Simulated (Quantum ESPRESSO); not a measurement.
# NaCl (Fm-3m): a volume series of phonon spectra, part 4 of 8

Which modes of NaCl drive its thermal expansion?

Measurements to reproduce:
- volume expansion coefficient 121.2 1e-6/K near room temperature (given in “Descriptors for thermal expansion in solids”, 2017, arXiv:1701.03966)
- volume expansion coefficient 119.1 1e-6/K and heat capacity C_P per formula unit 50.54 J/mol/K near room temperature (given in “High-Throughput Prediction of Finite-Temperature Properties using the Quasi-Harmonic Approximation”, 2016, arXiv:1603.06924)

Quantum ESPRESSO 7.5; DFT PBEsol, scalar-relativistic, plane waves, PseudoDojo norm-conserving pseudopotentials.

So far. Step 3 (Relaxation): After the last step pw.x solved the final cell once more on a basis chosen for it, which moves the energy without moving the atoms. Step 4 (Ground state at this cell): On a basis chosen for the relaxed cell the pressure is 0.001 GPa, small enough for phonons.

The database entry behind the starting cell differs from later determinations by our own check (an axis about 0.4 % short against later determinations), so it need not match the best structure at ambient conditions.

**5. Born charges and dielectric tensor**

In a polar crystal the Born charges and ε∞ give the long-range dipole term that a finite supercell misses. They are those of this k-mesh and were not tested on a denser one; where the gap is small they converge slowly, and the LO modes with them.

File ph.in:

```
phonons
 &inputph
    prefix='x',
    outdir='./tmp',
    fildyn='x.dyn',
    tr2_ph=1.0d-18,
    epsil=.true.,
 /
0.000000000 0.000000000 0.000000000
```

File scf.in:

```
 &control
    calculation='scf',
    prefix='x',
    outdir='./tmp',
    pseudo_dir='./pseudo',
    tprnfor=.true.,
    tstress=.true.,
 /
 &system
    ibrav=0,
    nat=2,
    ntyp=2,
    ecutwfc=88.0,
    occupations='fixed',
    nbnd=10,
 /
 &electrons
    conv_thr=1.0d-12,
    mixing_beta=0.7,
    electron_maxstep=100,
 /
ATOMIC_SPECIES
 Na     22.9898  Na.upf
 Cl     35.4500  Cl.upf
CELL_PARAMETERS angstrom
     0.000000000    2.801838882    2.801838882
     2.801838882    0.000000000    2.801838882
     2.801838882    2.801838882    0.000000000
ATOMIC_POSITIONS crystal
 Na     0.000000000   0.000000000   0.000000000
 Cl     0.500000000   0.500000000   0.500000000
K_POINTS automatic
 8 8 8 0 0 0
```

Command:

```bash
> OMP_NUM_THREADS=1 mpirun -n 8 ph.x -nk 8 -in ph.in > ph.out
```

Output:

```text
[banner, memory and clock lines left out]
Program PHONON v.7.5

     ./tmp/x.save/

     IMPORTANT: XC functional enforced from input :
     Exchange-correlation= PBESOL
                           (   1   4  10   8   0   0   0)
     Any further DFT definition will be discarded
     Please, verify this is what you really want

     G-vector sticks info

     Reading collected, re-writing distributed wavefunctions in ./tmp/

     Number and degeneracy of irreps per q-point
       N         xq(1)         xq(2)         xq(3)   N irreps
       1   0.000000000   0.000000000   0.000000000       2
        3   3

     Calculation of q =    0.0000000   0.0000000   0.0000000

     phonons

     bravais-lattice index     =            0
     lattice parameter (alat)  =       7.4878  a.u.
     unit-cell volume          =     296.8630 (a.u.)^3
     number of atoms/cell      =            2
     number of atomic types    =            2
     kinetic-energy cut-off    =      88.0000  Ry
     charge density cut-off    =     352.0000  Ry
     convergence threshold     =      1.0E-18
     beta                      =       0.7000
     number of iterations used =            4
     Exchange-correlation= PBESOL
                           (   1   4  10   8   0   0   0)

     celldm(1)=    7.48785  celldm(2)=    0.00000  celldm(3)=    0.00000
     celldm(4)=    0.00000  celldm(5)=    0.00000  celldm(6)=    0.00000

     crystal axes: (cart. coord. in units of alat)
               a(1) = (  0.0000  0.7071  0.7071 )
               a(2) = (  0.7071  0.0000  0.7071 )
               a(3) = (  0.7071  0.7071  0.0000 )

     reciprocal axes: (cart. coord. in units 2 pi/alat)
               b(1) = ( -0.7071  0.7071  0.7071 )
               b(2) = (  0.7071 -0.7071  0.7071 )
               b(3) = (  0.7071  0.7071 -0.7071 )

     Atoms inside the unit cell:

     Cartesian axes

     site n.  atom      mass           positions (alat units)
        1  Na     22.9898   tau(    1) = (    0.00000    0.00000    0.00000  )
        2  Cl     35.4500   tau(    2) = (    0.70711    0.70711    0.70711  )

     Computing dynamical matrix for
                    q = (   0.0000000   0.0000000   0.0000000 )

     49 Sym.Ops. (with q -> -q+G )

     G cutoff =  499.9159  (  33079 G-vectors)     FFT grid: ( 45, 45, 45)
     number of k points=    29
                       cart. coord. in units 2pi/alat
        k(    1) = (   0.0000000   0.0000000   0.0000000), wk =   0.0039062
        k(    2) = (   0.0883883   0.0883883  -0.0883883), wk =   0.0312500
        k(    3) = (   0.1767767   0.1767767  -0.1767767), wk =   0.0312500
        k(    4) = (   0.2651650   0.2651650  -0.2651650), wk =   0.0312500
        k(    5) = (  -0.3535534  -0.3535534   0.3535534), wk =   0.0156250
        k(    6) = (   0.1767767   0.0000000   0.0000000), wk =   0.0234375
        k(    7) = (   0.2651650   0.0883883  -0.0883883), wk =   0.0937500
        k(    8) = (   0.3535534   0.1767767  -0.1767767), wk =   0.0937500
        k(    9) = (  -0.2651650  -0.4419417   0.4419417), wk =   0.0937500
        k(   10) = (  -0.1767767  -0.3535534   0.3535534), wk =   0.0937500
        k(   11) = (  -0.0883883  -0.2651650   0.2651650), wk =   0.0937500
        k(   12) = (   0.0000000  -0.1767767   0.1767767), wk =   0.0468750
        k(   13) = (   0.3535534   0.0000000   0.0000000), wk =   0.0234375
        k(   14) = (   0.4419417   0.0883883  -0.0883883), wk =   0.0937500
        k(   15) = (  -0.1767767  -0.5303301   0.5303301), wk =   0.0937500
        k(   16) = (  -0.0883883  -0.4419417   0.4419417), wk =   0.0937500
[...]
k(   22) = (   0.3535534   0.1767767   0.0000000), wk =   0.0937500
        k(   23) = (  -0.2651650  -0.4419417   0.6187184), wk =   0.1875000
        k(   24) = (  -0.1767767  -0.3535534   0.5303301), wk =   0.0937500
        k(   25) = (  -0.1767767  -0.5303301   0.7071068), wk =   0.0937500
        k(   26) = (  -0.0883883  -0.4419417   0.6187184), wk =   0.1875000
        k(   27) = (   0.0000000  -0.3535534   0.5303301), wk =   0.0937500
        k(   28) = (  -0.7071068   0.1767767  -0.0000000), wk =   0.0468750
        k(   29) = (  -0.7071068   0.3535534   0.0000000), wk =   0.0234375

     PseudoPot. # 1 for Na read from file:
     ./pseudo/Na.upf
     Pseudo is Norm-conserving, Zval =  9.0
     Using radial grid of 2016 points,  4 beta functions with:
                l(1) =   0
                l(2) =   0
                l(3) =   1
                l(4) =   1

     PseudoPot. # 2 for Cl read from file:
     ./pseudo/Cl.upf
     Pseudo is Norm-conserving + core correction, Zval =  7.0
     Using radial grid of 1028 points,  6 beta functions with:
                l(1) =   0
                l(2) =   0
                l(3) =   1
                l(4) =   1
                l(5) =   2
                l(6) =   2

     Mode symmetry, O_h (m-3m)  point group:

     Electric field:
     Dielectric constant
     Born effective charges as d Force / d E

     Atomic displacements:
     There are    2 irreducible representations

     Representation     1      3 modes -  To be done

     Representation     2      3 modes -  To be done

     Alpha used in Ewald sum =   2.8000

     Electric Fields Calculation

      thresh= 1.000E-02 alpha_mix =  0.700 |ddv_scf|^2 =  1.105E-07

      thresh= 3.323E-05 alpha_mix =  0.700 |ddv_scf|^2 =  1.729E-08

      thresh= 1.315E-05 alpha_mix =  0.700 |ddv_scf|^2 =  6.810E-10

      thresh= 2.610E-06 alpha_mix =  0.700 |ddv_scf|^2 =  2.048E-12

      thresh= 1.431E-07 alpha_mix =  0.700 |ddv_scf|^2 =  8.285E-15

      thresh= 9.102E-09 alpha_mix =  0.700 |ddv_scf|^2 =  3.726E-16

      thresh= 1.930E-09 alpha_mix =  0.700 |ddv_scf|^2 =  5.986E-19

     End of electric fields calculation

          Dielectric constant in cartesian axis

          (       2.572953293      -0.000000000      -0.000000000 )
          (      -0.000000000       2.572953293      -0.000000000 )
          (      -0.000000000      -0.000000000       2.572953293 )

          Effective charges (d Force / dE) in cartesian axis without acoustic sum rule applied (asr)

           atom    1  Na    Mean Z*:        1.09347
      Ex  (        1.09347        0.00000       -0.00000 )
      Ey  (       -0.00000        1.09347       -0.00000 )
      Ez  (       -0.00000       -0.00000        1.09347 )
           atom    2  Cl    Mean Z*:       -1.09369
      Ex  (       -1.09369       -0.00000       -0.00000 )
      Ey  (        0.00000       -1.09369       -0.00000 )
      Ez  (       -0.00000       -0.00000       -1.09369 )

          Effective charges Sum: Mean:       -0.00021
             -0.00021       -0.00000       -0.00000
              0.00000       -0.00021       -0.00000
             -0.00000       -0.00000       -0.00021

          Effective charges (d Force / dE) in cartesian axis with asr applied:
           atom    1  Na    Mean Z*:        1.09358
      E*x (        1.09358        0.00000       -0.00000 )
      E*y (       -0.00000        1.09358       -0.00000 )
      E*z (       -0.00000       -0.00000        1.09358 )
           atom    2  Cl    Mean Z*:       -1.09358
      E*x (       -1.09358       -0.00000        0.00000 )
      E*y (        0.00000       -1.09358        0.00000 )
      E*z (        0.00000        0.00000       -1.09358 )

     Representation #   1 modes #   1   2   3

     Self-consistent Calculation

      thresh= 1.000E-02 alpha_mix =  0.700 |ddv_scf|^2 =  2.241E-07

      thresh= 4.734E-05 alpha_mix =  0.700 |ddv_scf|^2 =  2.789E-08

      thresh= 1.670E-05 alpha_mix =  0.700 |ddv_scf|^2 =  3.001E-10

      thresh= 1.732E-06 alpha_mix =  0.700 |ddv_scf|^2 =  1.783E-12

      thresh= 1.335E-07 alpha_mix =  0.700 |ddv_scf|^2 =  9.150E-15

      thresh= 9.566E-09 alpha_mix =  0.700 |ddv_scf|^2 =  1.448E-16

      thresh= 1.203E-09 alpha_mix =  0.700 |ddv_scf|^2 =  2.648E-18

      thresh= 1.627E-10 alpha_mix =  0.700 |ddv_scf|^2 =  2.515E-20

     End of self-consistent calculation

     Convergence has been achieved

     Representation #   2 modes #   4   5   6

     Self-consistent Calculation

      thresh= 1.000E-02 alpha_mix =  0.700 |ddv_scf|^2 =  9.764E-07

      thresh= 9.881E-05 alpha_mix =  0.700 |ddv_scf|^2 =  1.116E-08

      thresh= 1.057E-05 alpha_mix =  0.700 |ddv_scf|^2 =  1.733E-09

      thresh= 4.163E-06 alpha_mix =  0.700 |ddv_scf|^2 =  4.235E-11

      thresh= 6.508E-07 alpha_mix =  0.700 |ddv_scf|^2 =  9.885E-14

      thresh= 3.144E-08 alpha_mix =  0.700 |ddv_scf|^2 =  4.422E-16

      thresh= 2.103E-09 alpha_mix =  0.700 |ddv_scf|^2 =  2.660E-17

      thresh= 5.157E-10 alpha_mix =  0.700 |ddv_scf|^2 =  6.883E-20

     End of self-consistent calculation

     Convergence has been achieved

     Number of q in the star =    1
     List of q in the star:
          1   0.000000000   0.000000000   0.000000000

          Dielectric constant in cartesian axis

          (       2.572953293      -0.000000000      -0.000000000 )
          (      -0.000000000       2.572953293      -0.000000000 )
          (      -0.000000000      -0.000000000       2.572953293 )

          Effective charges (d Force / dE) in cartesian axis without acoustic sum rule applied (asr)

           atom    1  Na    Mean Z*:        1.09347
      Ex  (        1.09347        0.00000       -0.00000 )
      Ey  (       -0.00000        1.09347       -0.00000 )
      Ez  (       -0.00000       -0.00000        1.09347 )
           atom    2  Cl    Mean Z*:       -1.09369
      Ex  (       -1.09369       -0.00000       -0.00000 )
      Ey  (        0.00000       -1.09369       -0.00000 )
      Ez  (       -0.00000       -0.00000       -1.09369 )

          Effective charges Sum: Mean:       -0.00021
             -0.00021       -0.00000       -0.00000
              0.00000       -0.00021       -0.00000
             -0.00000       -0.00000       -0.00021

          Effective charges (d Force / dE) in cartesian axis with asr applied:
           atom    1  Na    Mean Z*:        1.09358
      E*x (        1.09358        0.00000       -0.00000 )
      E*y (       -0.00000        1.09358       -0.00000 )
      E*z (       -0.00000       -0.00000        1.09358 )
           atom    2  Cl    Mean Z*:       -1.09358
      E*x (       -1.09358       -0.00000        0.00000 )
      E*y (        0.00000       -1.09358        0.00000 )
      E*z (        0.00000        0.00000       -1.09358 )

     Diagonalizing the dynamical matrix

     q = (    0.000000000   0.000000000   0.000000000 )

 **************************************************************************
     freq (    1) =       1.079639 [THz] =      36.012867 [cm-1]
     freq (    2) =       1.079639 [THz] =      36.012867 [cm-1]
     freq (    3) =       1.079639 [THz] =      36.012867 [cm-1]
     freq (    4) =       5.191321 [THz] =     173.163827 [cm-1]
     freq (    5) =       5.191321 [THz] =     173.163827 [cm-1]
     freq (    6) =       5.191321 [THz] =     173.163827 [cm-1]
 **************************************************************************

     Mode symmetry, O_h (m-3m)  point group:

     freq (   1-   3) =         36.0  [cm-1]   --> T_1u G_15  G_4- I
     freq (   4-   6) =        173.2  [cm-1]   --> T_1u G_15  G_4- I
```

The job ended after 60 s (8 MPI ranks of Arm Neoverse V2, shared host).

Numbers from this step:

```yaml
gamma_frequencies: 36.01, 36.01, 36.01, 173.2, 173.2, 173.2 cm⁻¹ (negative: imaginary)
gamma_symmetry: T_1u G_15 G_4- I, T_1u G_15 G_4- I, T_1u G_15 G_4- I, T_1u G_15 G_4- I, T_1u G_15 G_4- I, T_1u G_15 G_4- I
```

ε∞:

```
2.57 0.00 0.00
0.00 2.57 0.00
0.00 0.00 2.57
```

Born charge (rows field, columns displacement), before the sum rule (e), principal values of the symmetric part by kind of site:

```tsv
atom	atoms with these values	low	middle	high	mean
Na1	1	1.09	1.09	1.09	1.09
Cl2	1	-1.09	-1.09	-1.09	-1.09
```

In full for Cl2:

```
-1.09  0.00  0.00
 0.00 -1.09  0.00
 0.00  0.00 -1.09
```

The Born charges sum to zero within 2.2e-4 e; the rest is removed before use. Acoustic frequencies in this log differ from zero by the error of the sum rule, which ph.x does not impose. This version of ph.x has a suspected fault in its gradient-corrected response, so the tensors carry some doubt.

(Part 4 of 8 ends here.)

[Logs are printed without paths, hosts, clocks, repeated set-up lines and the standing remarks that a program may print on its own settings, such as how far it seeks lower states.]

[Hosts, paths, dates, database ids (printed as entryN), source tags and the programs' standing remarks are cut or masked in the printed files.]

[A step with changed settings may run another functional than the one named; its input shows which.]

[Of the runs on displaced cells, only some may be shown.]
